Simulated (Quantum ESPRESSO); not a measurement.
# O K ELNES/XANES of HfPbO3 (Pm-3m) from DFT, part 2 of 2

Aim: the near-edge shape at the O K edge of HfPbO3 (Pm-3m), and what the core hole does to it.

Quantum ESPRESSO 7.5; X-ray absorption near-edge structure, plane-wave PAW LDA, one-electron final states by a Lanczos continued fraction.

So far. Step 11 (Excitation energy, O atom 3): The total-energy difference is 534.22 eV. With the free-atom term of -8.83 eV for this edge, the photon energy is 525.39 eV. Step 14 (Spectrum with HCH, O atom 3): Against the first run the r.m.s. difference is 28 %. A shift of +0.6 eV leaves 14 %. The highest intensity below 16 eV goes from 9.1 eV (2.70) to 9.7 eV (2.34).

**18. Supercell with FCH, O atom 3**

This attempt departs from the first core-hole run: occupations to [fd, 0.1].

scf.in

```
&control
   calculation='scf', prefix='x', pseudo_dir='../pp', outdir='tmp', tprnfor=.true.
/
&system
   ibrav=0, nat=10, ntyp=4, nbnd=54
   ecutwfc=50, ecutrho=360
   occupations='smearing', smearing='fd', degauss=0.1
   tot_charge=1
/
&electrons
   conv_thr=1.0e-07, electron_maxstep=120
   mixing_beta=0.5
/
ATOMIC_SPECIES
Pb 1.0 Pb.lda-dn-kjpaw.UPF
Hf 1.0 Hf.lda-spn-kjpaw.UPF
O0 1.0 O.lda-n-kjpaw-1sch.UPF
O 1.0 O.lda-n-kjpaw.UPF
CELL_PARAMETERS angstrom
  4.15548100 0.00000000 4.15548100
  0.00000000 4.15548100 4.15548100
  -4.15548100 0.00000000 4.15548100
ATOMIC_POSITIONS crystal
Pb   0.00000000 0.00000000 0.00000000
Pb   0.50000000 0.00000000 0.50000000
Hf   0.25000000 0.50000000 0.75000000
Hf   0.75000000 0.50000000 0.25000000
O0   0.00000000 0.50000000 0.50000000
O    0.50000000 0.50000000 0.00000000
O    0.50000000 0.00000000 0.00000000
O    0.00000000 0.00000000 0.50000000
O    0.00000000 0.50000000 0.00000000
O    0.50000000 0.50000000 0.50000000
K_POINTS automatic
4 4 4 0 0 0
```

Started as:

```console
OMP_NUM_THREADS=1 mpirun --oversubscribe --bind-to none -np 4 pw.x -nk 4 -in scf.in > scf.out
```

Run time: 32 s. Hardware: 4 MPI ranks of Intel Xeon Platinum 8375C at 2.90GHz (Ice Lake), shared host; peak memory 0.25 GiB; 2.1 min of CPU time.

The run finished. A setting was moved off its sound value on purpose, so it serves as a test and not as the result.

The fault put into the input: the smearing is far too wide.

**19. Spectrum with FCH, O atom 3**

xspectra.in

```
&input_xspectra
   calculation='xanes_dipole', edge='K'
   prefix='x', outdir='tmp', xiabs=3, xe0=10.2767
   xonly_plot=.false., x_save_file='xanes.sav'
   xniter=3000, xcheck_conv=20, xerror=0.005
   xcoordcrys=.false., xepsilon(1)=1, xepsilon(2)=0, xepsilon(3)=0
/
&plot
   xnepoint=413, xemin=-10, xemax=45, terminator=.true., cut_occ_states=.true.
   xgamma=0.4
/
&pseudos
   filecore='../O.wfc'
/
&cut_occ
   cut_desmooth=0.1, cut_stepl=0.05, cut_stepu=0.05, cut_ierror=1e-5
/
4 4 4 0 0 0
```

Started as:

```console
OMP_NUM_THREADS=1 mpirun --oversubscribe --bind-to none -np 4 xspectra.x -nk 4 -in xspectra.in > xspectra.out
```

Wall time 61 s (4 MPI ranks); peak memory 0.19 GiB.

The run finished. A setting was moved off its sound value on purpose, so it serves as a test and not as the result.

The fault put into the input: the smearing is far too wide.

This run also has another mesh (4×4×4 against 6×6×6), so the 12 % r.m.s. difference can't be laid on the changed setting alone. The highest intensity below 16 eV goes from 9.1 eV (2.70) to 8.9 eV (2.80).

| E (eV) | first run | this run |
| --- | --- | --- |
| -2.0 | 0.06 | 0.06 |
| -0.5 | 0.14 | 0.15 |
| 1.0 | 1.09 | 1.07 |
| 2.5 | 1.18 | 1.35 |
| 4.0 | 0.89 | 0.88 |
| 5.5 | 0.41 | 0.36 |
| 7.0 | 0.94 | 0.81 |
| 8.5 | 1.71 | 1.87 |
| 10.0 | 1.66 | 1.39 |
| 11.5 | 1.00 | 0.88 |
| 13.0 | 0.62 | 0.63 |
| 14.5 | 0.63 | 0.64 |
| 16.0 | 1.34 | 1.31 |
| 17.5 | 0.99 | 0.87 |
| 19.0 | 0.55 | 0.49 |
| 20.5 | 0.33 | 0.35 |
| 22.0 | 0.39 | 0.40 |
| 23.5 | 0.44 | 0.45 |
| 25.0 | 0.60 | 0.65 |
| 26.5 | 0.60 | 0.63 |
| 28.0 | 0.78 | 0.86 |
| 29.5 | 1.02 | 1.13 |
| 31.0 | 1.47 | 1.45 |

**20. What the core hole does**

Both curves are counted from their own zero, so only the shift of weight within the empty states shows.

| E (eV) | no hole | FCH |
| --- | --- | --- |
| -2.0 | 0.05 | 0.06 |
| -1.0 | 0.09 | 0.10 |
| 0.0 | 0.20 | 0.24 |
| 1.0 | 0.65 | 1.09 |
| 2.0 | 1.62 | 1.55 |
| 3.0 | 1.75 | 0.98 |
| 4.0 | 1.33 | 0.89 |
| 5.0 | 0.90 | 0.66 |
| 6.0 | 0.30 | 0.43 |
| 7.0 | 0.39 | 0.94 |
| 8.0 | 0.60 | 1.40 |
| 9.0 | 1.04 | 2.60 |
| 10.0 | 1.98 | 1.66 |
| 11.0 | 2.14 | 1.15 |
| 12.0 | 1.16 | 0.87 |
| 13.0 | 0.76 | 0.62 |
| 14.0 | 0.55 | 0.60 |
| 15.0 | 0.76 | 0.77 |
| 16.0 | 1.10 | 1.34 |
| 17.0 | 1.22 | 1.17 |
| 18.0 | 0.87 | 0.76 |
| 19.0 | 0.67 | 0.55 |
| 20.0 | 0.34 | 0.35 |
| 21.0 | 0.33 | 0.31 |
| 22.0 | 0.33 | 0.39 |
| 23.0 | 0.30 | 0.35 |
| 24.0 | 0.49 | 0.52 |
| 25.0 | 0.50 | 0.60 |
| 26.0 | 0.48 | 0.66 |
| 27.0 | 0.45 | 0.60 |
| 28.0 | 0.52 | 0.78 |
| 29.0 | 0.66 | 0.99 |
| 30.0 | 0.75 | 1.21 |
| 31.0 | 1.20 | 1.47 |
| 32.0 | 1.25 | 1.23 |

With each curve scaled to its own mean, the area from −2 to 6 eV with the hole is 5.7 against 6.7, and the centre of weight from −1 to 20 eV moves by -0.0 eV (first and strongest maxima below 20 eV: 2.6 eV (2.10), 9.8 eV (2.00) and 10.7 eV (2.26) without the hole, 1.8 eV (1.61), 9.1 eV (2.70) and 15.8 eV (1.37) with it): the weight at the onset falls, probably as the absorber's own filled states drop away from the neighbours' empty ones and mix less with them.

**21. Results**

| Quantity | Value |
| --- | --- |
| absorber and edge | O K, atom 3 of the ground-state input (counted from 1) |
| surroundings | 2 Hf at 2.08 Å (linear, site symmetry 4/mmm) |
| highest intensity below 16 eV | 9.1 eV above the zero, height 2.70 |
| photon energy of the zero, with the added terms | 524.7 eV (raw 533.5 eV; LDA puts this hole about 4 eV below PBE, itself good to a few eV) |

**Reading.** The O K edge of atom 3, with 2 Hf at 2.08 Å (linear, site symmetry 4/mmm), has its highest intensity of the first 16 eV at 9.1 eV above the zero, near 534 eV in photon energy (LDA puts this hole about 4 eV below PBE, itself good to a few eV), 2.7 times the mean level of the first 20 eV (Lorentzian half width 0.4 eV). With each curve scaled to its own mean, the area from −2 to 6 eV with the hole is 5.7 against 6.7, and the centre of weight from −1 to 20 eV moves by -0.0 eV (first and strongest maxima below 20 eV: 2.6 eV (2.10), 9.8 eV (2.00) and 10.7 eV (2.26) without the hole, 1.8 eV (1.61), 9.1 eV (2.70) and 15.8 eV (1.37) with it): the weight at the onset falls, probably as the absorber's own filled states drop away from the neighbours' empty ones and mix less with them. The neutral-cell energy lies +0.7 eV from the charged-cell zero, a gap made of the charged-cell error and of where the added electron settles. Changing the core hole from full to half alters the shape by 28 % r.m.s., so the choice matters here. A cell with holes 4.2 Å apart changes the curve by 34 % r.m.s. (33 % after the best shift). The holes are only 5.9 Å apart, so the shape is probably not converged with cell size; no larger cell was run here. Lifetime broadening is put in by hand, and intensities beyond about 20 eV depend on it and on the partial waves; weight that the partial waves miss at high energy is lost. The structure is a computed Materials Project entry and may be a hypothetical form.

[Logs are printed without paths, hosts, clocks, repeated set-up lines and the standing remarks that a program may print on its own settings, such as how far it seeks lower states.]

[Hosts, paths, dates, database ids (printed as entryN), source tags and the programs' standing remarks are cut or masked in the printed files.]

[Lists of maxima count a maximum above −3 eV only where it reaches 4 % of the highest in the window and stands out from its surroundings by 2 % of it (1.5 % where it reaches 55 %); shoulders and weaker maxima are passed over, and of the rest the first, up to two pre-edge ones and the few strongest are named.]
